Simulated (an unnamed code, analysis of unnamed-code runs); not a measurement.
## Li5SbO5 (C2/m), nudged elastic band: V_O hop (2.8 Å) (q = 0)

Wanted: path and barrier of a jump of O in Li5SbO5 (C2/m) at charge 0. The case: V_O hop (2.8 Å), in a cell of 88 host atoms with 1 O taken out.

Calculated with the unnamed code; plane-wave PAW DFT, PBEsol; nudged elastic band between two relaxed defect structures.

## (1) The starting structure

The cell holds 87 atoms: 40 Li, 8 Sb and 39 O. Cell: a = 10.478 Å, b = 10.478 Å, c = 11.601 Å, α = 107.4°, β = 107.4°, γ = 45.2°. It derives from Li5SbO5 (space group C2/m). Nearest the centre at fractional (0.497, 0.497, 0.377): O72 at 1.39 Å, Sb82 at 1.41 Å, Li67 at 1.49 Å, O62 at 2.46 Å, O40 at 2.46 Å, Li24 at 2.69 Å, Li46 at 2.69 Å, Li44 at 2.76 Å.

The cell's shortest repeat is 8.1 Å.

## (2) Relaxation of the start point, charge 0

The ends come first: from an unrelaxed start the top is counted from too high an energy, and the barrier comes out too low. Small random displacements break the symmetry of the ideal sites, so that the defect can distort if it gains by it.

The input, q0.start/input.yaml:

```yaml
crystal:
  lattice:
    - [9.67252122, -4.02857645, -0.00426987]
    - [9.67252122, 4.02857645, -0.00426987]
    - [-3.76185088, 0.0, 10.97365054]
  atoms:
    - { symbol: Li, position: [0.14416166, 0.14416166, 0.3285463] }
    - { symbol: Li, position: [0.0, 0.0, 0.25] }
    - { symbol: Li, position: [0.34427385, 0.34427385, 0.43001393] }
    - { symbol: Li, position: [0.15572615, 0.15572615, 0.06998607] }
    - { symbol: Li, position: [0.35583834, 0.35583834, 0.1714537] }
    - { symbol: Sb, position: [0.0, 0.0, 0.0] }
    - { symbol: O, position: [0.07251339, 0.07251339, 0.41288108] }
    - { symbol: O, position: [0.25, 0.25, 0.0] }
    - { symbol: O, position: [0.07895528, 0.07895528, 0.15926925] }
    - { symbol: O, position: [0.42748661, 0.42748661, 0.08711892] }
    - { symbol: Li, position: [0.14416166, 0.14416166, 0.8285463] }
    - { symbol: Li, position: [0.0, 0.0, 0.75] }
    - { symbol: Li, position: [0.34427385, 0.34427385, 0.93001393] }
    - { symbol: Li, position: [0.15572615, 0.15572615, 0.56998607] }
    - { symbol: Li, position: [0.35583834, 0.35583834, 0.6714537] }
    - { symbol: Sb, position: [0.0, 0.0, 0.5] }
    - { symbol: O, position: [0.07251339, 0.07251339, 0.91288108] }
    - { symbol: O, position: [0.25, 0.25, 0.5] }
    - { symbol: O, position: [0.42104472, 0.42104472, 0.84073075] }
    - { symbol: O, position: [0.07895528, 0.07895528, 0.65926925] }
    - { symbol: O, position: [0.42748661, 0.42748661, 0.58711892] }
    - { symbol: Li, position: [0.14416166, 0.64416166, 0.3285463] }
    - { symbol: Li, position: [0.0, 0.5, 0.25] }
    - { symbol: Li, position: [0.34427385, 0.84427385, 0.43001393] }
    - { symbol: Li, position: [0.15572615, 0.65572615, 0.06998607] }
    - { symbol: Li, position: [0.35583834, 0.85583834, 0.1714537] }
    - { symbol: Sb, position: [0.0, 0.5, 0.0] }
    - { symbol: O, position: [0.07251339, 0.57251339, 0.41288108] }
    - { symbol: O, position: [0.25, 0.75, 0.0] }
    - { symbol: O, position: [0.42104472, 0.92104472, 0.34073075] }
    - { symbol: O, position: [0.07895528, 0.57895528, 0.15926925] }
    - { symbol: O, position: [0.42748661, 0.92748661, 0.08711892] }
    - { symbol: Li, position: [0.14416166, 0.64416166, 0.8285463] }
    - { symbol: Li, position: [0.0, 0.5, 0.75] }
    - { symbol: Li, position: [0.34427385, 0.84427385, 0.93001393] }
    - { symbol: Li, position: [0.15572615, 0.65572615, 0.56998607] }
    - { symbol: Li, position: [0.35583834, 0.85583834, 0.6714537] }
    - { symbol: Sb, position: [0.0, 0.5, 0.5] }
    - { symbol: O, position: [0.07251339, 0.57251339, 0.91288108] }
    - { symbol: O, position: [0.25, 0.75, 0.5] }
    - { symbol: O, position: [0.42104472, 0.92104472, 0.84073075] }
    - { symbol: O, position: [0.07895528, 0.57895528, 0.65926925] }
    - { symbol: O, position: [0.42748661, 0.92748661, 0.58711892] }
    - { symbol: Li, position: [0.64416166, 0.14416166, 0.3285463] }
    - { symbol: Li, position: [0.5, 0.0, 0.25] }
    - { symbol: Li, position: [0.84427385, 0.34427385, 0.43001393] }
    - { symbol: Li, position: [0.65572615, 0.15572615, 0.06998607] }
    - { symbol: Li, position: [0.85583834, 0.35583834, 0.1714537] }
    - { symbol: Sb, position: [0.5, 0.0, 0.0] }
    - { symbol: O, position: [0.57251339, 0.07251339, 0.41288108] }
    - { symbol: O, position: [0.75, 0.25, 0.0] }
    - { symbol: O, position: [0.92104472, 0.42104472, 0.34073075] }
    - { symbol: O, position: [0.57895528, 0.07895528, 0.15926925] }
    - { symbol: O, position: [0.92748661, 0.42748661, 0.08711892] }
    - { symbol: Li, position: [0.64416166, 0.14416166, 0.8285463] }
    - { symbol: Li, position: [0.5, 0.0, 0.75] }
    - { symbol: Li, position: [0.84427385, 0.34427385, 0.93001393] }
    - { symbol: Li, position: [0.65572615, 0.15572615, 0.56998607] }
    - { symbol: Li, position: [0.85583834, 0.35583834, 0.6714537] }
    - { symbol: Sb, position: [0.5, 0.0, 0.5] }
    - { symbol: O, position: [0.57251339, 0.07251339, 0.91288108] }
    - { symbol: O, position: [0.75, 0.25, 0.5] }
    - { symbol: O, position: [0.92104472, 0.42104472, 0.84073075] }
    - { symbol: O, position: [0.57895528, 0.07895528, 0.65926925] }
    - { symbol: O, position: [0.92748661, 0.42748661, 0.58711892] }
    - { symbol: Li, position: [0.64416166, 0.64416166, 0.3285463] }
    - { symbol: Li, position: [0.5, 0.5, 0.25] }
    - { symbol: Li, position: [0.84427385, 0.84427385, 0.43001393] }
    - { symbol: Li, position: [0.65572615, 0.65572615, 0.06998607] }
    - { symbol: Li, position: [0.85583834, 0.85583834, 0.1714537] }
    - { symbol: Sb, position: [0.5, 0.5, 0.0] }
    - { symbol: O, position: [0.57251339, 0.57251339, 0.41288108] }
    - { symbol: O, position: [0.75, 0.75, 0.0] }
    - { symbol: O, position: [0.92104472, 0.92104472, 0.34073075] }
    - { symbol: O, position: [0.57895528, 0.57895528, 0.15926925] }
    - { symbol: O, position: [0.92748661, 0.92748661, 0.08711892] }
    - { symbol: Li, position: [0.64416166, 0.64416166, 0.8285463] }
    - { symbol: Li, position: [0.5, 0.5, 0.75] }
    - { symbol: Li, position: [0.84427385, 0.84427385, 0.93001393] }
    - { symbol: Li, position: [0.65572615, 0.65572615, 0.56998607] }
    - { symbol: Li, position: [0.85583834, 0.85583834, 0.6714537] }
    - { symbol: Sb, position: [0.5, 0.5, 0.5] }
    - { symbol: O, position: [0.57251339, 0.57251339, 0.91288108] }
    - { symbol: O, position: [0.75, 0.75, 0.5] }
    - { symbol: O, position: [0.92104472, 0.92104472, 0.84073075] }
    - { symbol: O, position: [0.57895528, 0.57895528, 0.65926925] }
    - { symbol: O, position: [0.92748661, 0.92748661, 0.58711892] }
basis:
  ecutwfc: 420
  xc_grid: 2
hamiltonian:
  xc: pbesol
kpoints:
  mp_grid: { grid: [1, 1, 1], shift: [0.25, 0.25, 0.25] }
scf:
  occupations: { method: fixed }
  max_iter: 100
output:
  forces: true
relax:
  f_tol: 0.02
  max_steps: 70
  random_displacement: { amplitude: 0.03, seed: 6879 }
```

The run is started by

```console
$ dft run input.yaml --threads 32 --pin off --max-ram 84787MiB --backend cuda --events-out ev --progress --plain --runs-dir out --max-vram 78GiB
```

Numbers of over 12 decimals in the logs are rounded to 6 here.

Log:

```text
[... repeated set-up lines and file paths are left out, and long positions are rounded to six places ...]
The last accepted step is kept in <dir> (removed where the run ends without a failure and the disk answers)
Engine: dft, aarch64-unknown-linux-gnu
Pseudopotentials: kind: paw
Pseudopotential: Li, paw, valence charge 3, recommended cutoff 420 eV (normal), Li.paw
Pseudopotential: Sb, paw, valence charge 15, recommended cutoff 420 eV (normal), Sb.paw
Pseudopotential: O, paw, valence charge 6, recommended cutoff 420 eV (normal), O.paw
Functional definition: PBEsol
  exchange = pbesol_x
  correlation = pbesol_c
[...]
Crystal: 87 atoms, lattice volume = 855.080 Å³
Basis set: ecut = 420 eV, 16739 PW (Γ), exchange–correlation on 144×144×160 points (8 copies of the dense FFT grid, shifted against one another)
Bands: 324, of which v1, the nominal top of the filled ones, is band 237 counted from 1 (236 counted from 0)
Symmetry: 1 space group operations
k-points: 1
Non-local potential: Li, projectors of the file, l = 0: 3, l = 1: 2, l = 2: 1
Non-local potential: Sb, projectors of the file, l = 0: 2, l = 1: 2, l = 2: 2, l = 3: 2
Non-local potential: O, projectors of the file, l = 0: 2, l = 1: 2, l = 2: 1
PAW form: soft (Blöchl's): semilocal exchange-correlation on the pseudo side does not see the compensation charge
PAW frozen core: Sb, regenerated for the run's functional, and the local potential with it (the file was generated under x = pbe(κ = 0.804, μ = 0.219515), c = pbe(β = 0.066725))
PAW frozen core: O, regenerated for the run's functional, and the local potential with it (the file was generated under x = pbe(κ = 0.804, μ = 0.219515), c = pbe(β = 0.066725))
PAW one-centre angular grid: Li, 110 points (default); XC on 64 Gauss nodes
PAW one-centre angular grid: Sb, 590 points (default); XC on 64 Gauss nodes
PAW one-centre angular grid: O, 110 points (default); XC on 64 Gauss nodes
Initial density: superposition of atomic densities (neutral atoms: chi_scale 0, normalization atom), corrected by the library's trained network
Initial wavefunctions: pseudopotential atomic-orbital guess
[...]
Functional: x = pbesol(κ = 0.804, μ = 0.123457), c = pbesol(β = 0.046)
SCF iter   1: F=—  HF=-81321.864197 eV  |F-HF|=—  |Δ(HF+E_count)|=         —  Δρ=1.31e-2  dr2=1.35e0  ethr=1.77e-3  ⟨swp⟩=4.0  Hψ=1063  notcnv=0  defer=83
preconditioner: auto → Resta (q_TF=auto, 2.473 Å⁻¹)  ε∞=3.2  [insulator: Δε(μ)=1.983 eV  Ē_g=15.129 eV  n_scr=210 (ndim 8)  ℏωp=22.5 eV  f_vac=0.085  ε∞_Penn≈3.2]
SCF iter   2: F=—  HF=-81321.472346 eV  |F-HF|=—  |Δ(HF+E_count)|=   3.92e-1  Δρ=2.87e-3  dr2=7.37e-2  ethr=2.86e-4  ⟨swp⟩=2.0  Hψ=447  notcnv=0  defer=84
SCF iter   3: F=—  HF=-81321.454223 eV  |F-HF|=—  |Δ(HF+E_count)|=   1.81e-2  Δρ=1.25e-3  dr2=2.39e-2  ethr=1.55e-5  ⟨swp⟩=2.0  Hψ=361  notcnv=0  defer=69
automatic band count: iteration 3 solves 308 bands in place of 324: the levels show a gap, and the empty bands left out lie too high to hold charge; the band table lists the bands solved (type scf.n_extra_bands for more)
[...]
SCF 1 converged in 8 iterations: F = -81321.448305 eV  dr2 = 1.58e-6
  greatest PAW one-centre occupation: 1.000 electrons in one spin orbital (limit 2), on the Li atom at site 67 (counted from 0), in its partial waves of l = 0
relax step   1: F+E_penalty+E_count = -81321.44830532 eV  Δ(F+E_penalty+E_count) = +0.000e0 eV  max|allowed force component| = 1.632e0 eV/Å  Δτ_max = 0.0000 Å  (8 SCF iters, dr2 threshold 1.00e-5 eV, accepted)
[... the SCF cycles and remarks between the steps are left out from here to the last step ...]
relax step   2: F+E_penalty+E_count = -81322.30054583 eV  Δ(F+E_penalty+E_count) = -8.522e-1 eV  max|allowed force component| = 6.875e-1 eV/Å  Δτ_max = 0.1269 Å  (7 SCF iters, dr2 threshold 1.00e-4 eV, accepted)
relax step   3: F+E_penalty+E_count = -81322.60932052 eV  Δ(F+E_penalty+E_count) = -3.088e-1 eV  max|allowed force component| = 6.585e-1 eV/Å  Δτ_max = 0.2000 Å  (7 SCF iters, dr2 threshold 2.95e-5 eV, accepted)
relax step   4: F+E_penalty+E_count = -81322.65848083 eV  Δ(F+E_penalty+E_count) = -4.916e-2 eV  max|allowed force component| = 5.520e-1 eV/Å  Δτ_max = 0.2000 Å  (7 SCF iters, dr2 threshold 7.69e-5 eV, accepted)
relax step   5: F+E_penalty+E_count = -81322.75792434 eV  Δ(F+E_penalty+E_count) = -9.944e-2 eV  max|allowed force component| = 3.292e-1 eV/Å  Δτ_max = 0.2000 Å  (6 SCF iters, dr2 threshold 1.00e-4 eV, accepted)
relax step   6: F+E_penalty+E_count = -81322.83518972 eV  Δ(F+E_penalty+E_count) = -7.727e-2 eV  max|allowed force component| = 8.381e-2 eV/Å  Δτ_max = 0.2000 Å  (6 SCF iters, dr2 threshold 3.86e-5 eV, accepted)
relax step   7: F+E_penalty+E_count = -81322.84832444 eV  Δ(F+E_penalty+E_count) = -1.313e-2 eV  max|allowed force component| = 2.368e-2 eV/Å  Δτ_max = 0.0331 Å  (7 SCF iters, dr2 threshold 4.55e-7 eV, accepted)
[...]
relax step   8: F+E_penalty+E_count = -81322.84951089 eV  Δ(F+E_penalty+E_count) = -1.186e-3 eV  max|allowed force component| = 1.044e-2 eV/Å  Δτ_max = 0.0189 Å  (7 SCF iters, accepted)
[...]
- { symbol: O, position: [0.093042, 0.569199, 0.162262] }
    - { symbol: O, position: [0.421367, 0.935266, 0.086818] }
    - { symbol: Li, position: [0.140066, 0.643264, 0.825906] }
    - { symbol: Li, position: [-0.012308, 0.508255, 0.749223] }
    - { symbol: Li, position: [0.346570, 0.845888, 0.929038] }
    - { symbol: Li, position: [0.157453, 0.650837, 0.573048] }
    - { symbol: Li, position: [0.361208, 0.852412, 0.670918] }
    - { symbol: Sb, position: [-0.002113, 0.500928, 0.500904] }
    - { symbol: O, position: [0.065965, 0.581093, 0.915090] }
    - { symbol: O, position: [0.239518, 0.747951, 0.470694] }
    - { symbol: O, position: [0.435492, 0.910672, 0.841498] }
    - { symbol: O, position: [0.062791, 0.589583, 0.660994] }
    - { symbol: O, position: [0.436743, 0.916324, 0.585287] }
    - { symbol: Li, position: [0.651361, 0.123240, 0.326033] }
    - { symbol: Li, position: [0.486737, 0.009451, 0.251914] }
    - { symbol: Li, position: [0.844342, 0.346942, 0.428317] }
    - { symbol: Li, position: [0.656443, 0.158176, 0.071365] }
    - { symbol: Li, position: [0.861073, 0.358649, 0.174076] }
    - { symbol: Sb, position: [0.501829, 0.000377, 0.000751] }
    - { symbol: O, position: [0.560343, 0.086189, 0.415288] }
    - { symbol: O, position: [0.746496, 0.248088, -0.012483] }
    - { symbol: O, position: [0.935609, 0.410638, 0.340243] }
    - { symbol: O, position: [0.564462, 0.095708, 0.161308] }
    - { symbol: O, position: [0.934374, 0.422832, 0.086457] }
    - { symbol: Li, position: [0.647644, 0.144924, 0.830875] }
    - { symbol: Li, position: [0.511654, -0.009926, 0.749696] }
    - { symbol: Li, position: [0.843530, 0.344852, 0.927236] }
    - { symbol: Li, position: [0.656765, 0.159838, 0.576534] }
    - { symbol: Li, position: [0.847418, 0.353080, 0.664086] }
    - { symbol: Sb, position: [0.500966, -0.002071, 0.500847] }
    - { symbol: O, position: [0.580104, 0.067944, 0.914798] }
    - { symbol: O, position: [0.763676, 0.244240, 0.527921] }
    - { symbol: O, position: [0.909778, 0.433521, 0.840456] }
    - { symbol: O, position: [0.592059, 0.063941, 0.661176] }
    - { symbol: O, position: [0.917207, 0.434911, 0.586119] }
    - { symbol: Li, position: [0.651072, 0.649347, 0.331362] }
    - { symbol: Li, position: [0.519968, 0.510491, 0.243124] }
    - { symbol: Li, position: [0.842243, 0.844397, 0.434153] }
    - { symbol: Li, position: [0.657860, 0.657647, 0.069947] }
    - { symbol: Li, position: [0.852068, 0.856695, 0.168606] }
    - { symbol: Sb, position: [0.500198, 0.501470, -0.001805] }
    - { symbol: O, position: [0.582133, 0.566218, 0.404872] }
    - { symbol: O, position: [0.755815, 0.757314, 0.024410] }
    - { symbol: O, position: [0.904661, 0.931168, 0.339702] }
    - { symbol: O, position: [0.590302, 0.576090, 0.155345] }
    - { symbol: O, position: [0.925181, 0.932562, 0.088903] }
    - { symbol: Li, position: [0.637422, 0.638168, 0.816101] }
    - { symbol: Li, position: [0.493338, 0.506243, 0.741872] }
    - { symbol: Li, position: [0.847857, 0.847756, 0.931752] }
    - { symbol: Li, position: [0.646350, 0.646345, 0.564533] }
    - { symbol: Li, position: [0.860743, 0.858182, 0.676293] }
    - { symbol: Sb, position: [0.495833, 0.484684, 0.484322] }
    - { symbol: O, position: [0.567732, 0.575666, 0.908538] }
    - { symbol: O, position: [0.748745, 0.749249, 0.475350] }
    - { symbol: O, position: [0.930345, 0.914624, 0.842617] }
    - { symbol: O, position: [0.559961, 0.583502, 0.646887] }
    - { symbol: O, position: [0.938963, 0.915082, 0.588549] }
```

Wall time 5.3 s (1 × NVIDIA GB200 with 32 threads of Arm Neoverse V2, shared host); peak memory 1.4 GiB; 24 s of CPU time.

The steps of the relaxation:

```tsv
step	energy less that of the first step (eV)	largest force component (eV/Å)
1	0.0000	1.6321
5	-1.3096	0.3292
8	-1.4012	0.0104
```

The atoms that moved most (Å, from the sites as typed, ahead of the random displacement, the mean shift of all atoms taken out):

```tsv
atom	dx	dy	dz	length
Li67	0.319	-0.040	-0.073	0.330
O40	-0.012	0.033	-0.319	0.321
O62	-0.030	-0.080	0.309	0.320
Li3	-0.176	0.006	0.233	0.292
O84	0.072	0.001	-0.268	0.277
O73	0.034	0.005	0.270	0.273
O18	-0.014	-0.004	0.233	0.234
Sb82	-0.131	-0.046	-0.169	0.219
```

Neighbours of O72 at the end:

```tsv
atom	distance (Å)
Li67	1.853
Li80	1.925
Li66	1.926
Li46	1.984
Li24	2.068
Sb82	2.111
O86	2.828
O40	2.870
```

Read from the output:

- free energy: -81322.8495 eV
- r.m.s. move of the farther half of the atoms: 0.09087 Å
- largest move from the ideal geometry of this structure, a common shift of the far atoms taken out: 0.3388 Å

The relaxation gained 1.401 eV and ended with a largest force component of 0.010 eV/Å.

## (3) Relaxation of the end point, charge 0

The end point is relaxed in the same cell and settings, so that the two energies compare. Atoms more than 3.2 Å from the middle of the hop start where the first relaxation left them, the nearer ones on or close to their ideal places, with small random displacements.

The input, q0.end/input.yaml:

```yaml
crystal:
  lattice:
    - [9.67252122, -4.02857645, -0.00426987]
    - [9.67252122, 4.02857645, -0.00426987]
    - [-3.76185088, 0.0, 10.97365054]
  atoms:
    - { symbol: Li, position: [0.13975727, 0.14126426, 0.32507075] }
    - { symbol: Li, position: [-0.0089177, 0.00616645, 0.2506368] }
[... 2 atom lines left out ...]
    - { symbol: Li, position: [0.35583834, 0.35583834, 0.1714537] }
[... 16 atom lines left out ...]
    - { symbol: Li, position: [0.14416166, 0.64416166, 0.3285463] }
[... 1 atom line left out ...]
    - { symbol: Li, position: [0.34427385, 0.84427385, 0.43001393] }
[... 15 atom lines left out ...]
    - { symbol: O, position: [0.25, 0.75, 0.5] }
[... 3 atom lines left out ...]
    - { symbol: Li, position: [0.64416166, 0.14416166, 0.3285463] }
[... 1 atom line left out ...]
    - { symbol: Li, position: [0.84427385, 0.34427385, 0.43001393] }
[... 15 atom lines left out ...]
    - { symbol: O, position: [0.75, 0.25, 0.5] }
[... 3 atom lines left out ...]
    - { symbol: Li, position: [0.64416166, 0.64416166, 0.3285463] }
    - { symbol: Li, position: [0.5, 0.5, 0.25] }
[... 4 atom lines left out ...]
    - { symbol: O, position: [0.421248, 0.421248, 0.340848] }
[... 9 atom lines left out ...]
    - { symbol: Sb, position: [0.5, 0.5, 0.5] }
[... 3 atom lines left out ...]
    - { symbol: O, position: [0.57895528, 0.57895528, 0.65926925] }
    - { symbol: O, position: [0.93813734, 0.91512421, 0.58777359] }
basis:
  ecutwfc: 420
  xc_grid: 2
hamiltonian:
  xc: pbesol
kpoints:
  mp_grid: { grid: [1, 1, 1], shift: [0.25, 0.25, 0.25] }
scf:
  occupations: { method: fixed }
  max_iter: 100
output:
  forces: true
relax:
  f_tol: 0.02
  max_steps: 70
  random_displacement: { amplitude: 0.01, seed: 6879 }
```

Log:

```text
[...]
Crystal: 87 atoms, lattice volume = 855.080 Å³
Basis set: ecut = 420 eV, 16739 PW (Γ), exchange–correlation on 144×144×160 points (8 copies of the dense FFT grid, shifted against one another)
Bands: 324, of which v1, the nominal top of the filled ones, is band 237 counted from 1 (236 counted from 0)
Symmetry: 1 space group operations
k-points: 1
[...]
SCF iter   1: F=—  HF=-81321.425618 eV  |F-HF|=—  |Δ(HF+E_count)|=         —  Δρ=1.31e-2  dr2=1.31e0  ethr=1.77e-3  ⟨swp⟩=4.0  Hψ=1012  notcnv=0  defer=83
[...]
SCF iter   3: F=—  HF=-81321.024752 eV  |F-HF|=—  |Δ(HF+E_count)|=   1.57e-2  Δρ=1.25e-3  dr2=2.04e-2  ethr=1.34e-5  ⟨swp⟩=2.0  Hψ=365  notcnv=0  defer=69
[...]
SCF 1 converged in 8 iterations: F = -81321.019509 eV  dr2 = 1.36e-6
[...]
- { symbol: O, position: [0.095517, 0.562097, 0.656835] }
    - { symbol: O, position: [0.420353, 0.936283, 0.588630] }
    - { symbol: Li, position: [0.638692, 0.142431, 0.322379] }
    - { symbol: Li, position: [0.505911, -0.006463, 0.248333] }
    - { symbol: Li, position: [0.861206, 0.333575, 0.437005] }
[...]
- { symbol: Sb, position: [0.498831, -0.000628, -0.000152] }
    - { symbol: O, position: [0.579203, 0.062755, 0.410818] }
[...]
- { symbol: Sb, position: [0.498831, 0.001708, 0.500154] }
[...]
- { symbol: Sb, position: [0.497933, 0.499354, -0.001556] }
[...]
- { symbol: Li, position: [0.500390, 0.513100, 0.743828] }
    - { symbol: Li, position: [0.842197, 0.841937, 0.927086] }
    - { symbol: Li, position: [0.663936, 0.667756, 0.594327] }
    - { symbol: Li, position: [0.855457, 0.853608, 0.668008] }
    - { symbol: Sb, position: [0.511041, 0.505446, 0.492002] }
[...]
- { symbol: O, position: [0.752109, 0.754171, 0.525506] }
    - { symbol: O, position: [0.927035, 0.912071, 0.839973] }
    - { symbol: O, position: [0.575736, 0.594380, 0.667778] }
    - { symbol: O, position: [0.937396, 0.915333, 0.587046] }
[key lines of the parts left out:]
SCF converged after 6 iterations
```

Run time: 7.8 s. Hardware: 1 × NVIDIA GB200 with 32 threads; peak memory 1.3 GiB; 35 s of CPU time.

Relaxation path:

```tsv
step	energy less that of the first step (eV)	largest force component (eV/Å)
1	0.0000	1.9071
5	-1.5104	0.1534
9	-1.5614	0.2502
12	-1.5722	0.0091
```

Relaxation step 9 was tried and not accepted.

The atoms that moved most (Å, from the sites as typed, ahead of the random displacement):

```tsv
atom	dx	dy	dz	length
O84	-0.104	0.002	0.560	0.569
O18	-0.001	0.006	-0.518	0.518
O73	-0.066	-0.010	-0.480	0.485
O8	-0.102	-0.006	0.371	0.385
Li3	0.258	-0.012	-0.277	0.379
O62	-0.018	-0.059	0.284	0.291
O52	-0.114	0.260	0.062	0.290
O40	0.051	0.040	-0.283	0.290
```

Neighbours of O72 at the end:

```tsv
atom	distance (Å)
Li5	1.929
Li67	1.978
Li44	1.982
Li3	1.997
Li22	2.103
Sb82	2.113
O21	2.801
O40	2.840
```

Numbers from this step:

```yaml
free_energy: -81322.5917 eV
r_m_s_move_of_the_farther_half_of_the_atoms: 0.09756 Å
largest_move_from_the_ideal_geometry_of_this_structure_a_common_shift_of_the_far_atoms_taken_out: 0.3023 Å
```

The relaxation gained 1.572 eV and ended with a largest force component of 0.0091 eV/Å. The end lies 0.258 eV above the start.

(Continued in part 2 of 4.)

[Logs are printed without paths, hosts, clocks, repeated set-up lines and the standing remarks that a program may print on its own settings, such as how far it seeks lower states.]

[Hosts, paths, dates, database ids (printed as entryN), source tags and the programs' standing remarks are cut or masked in the printed files.]
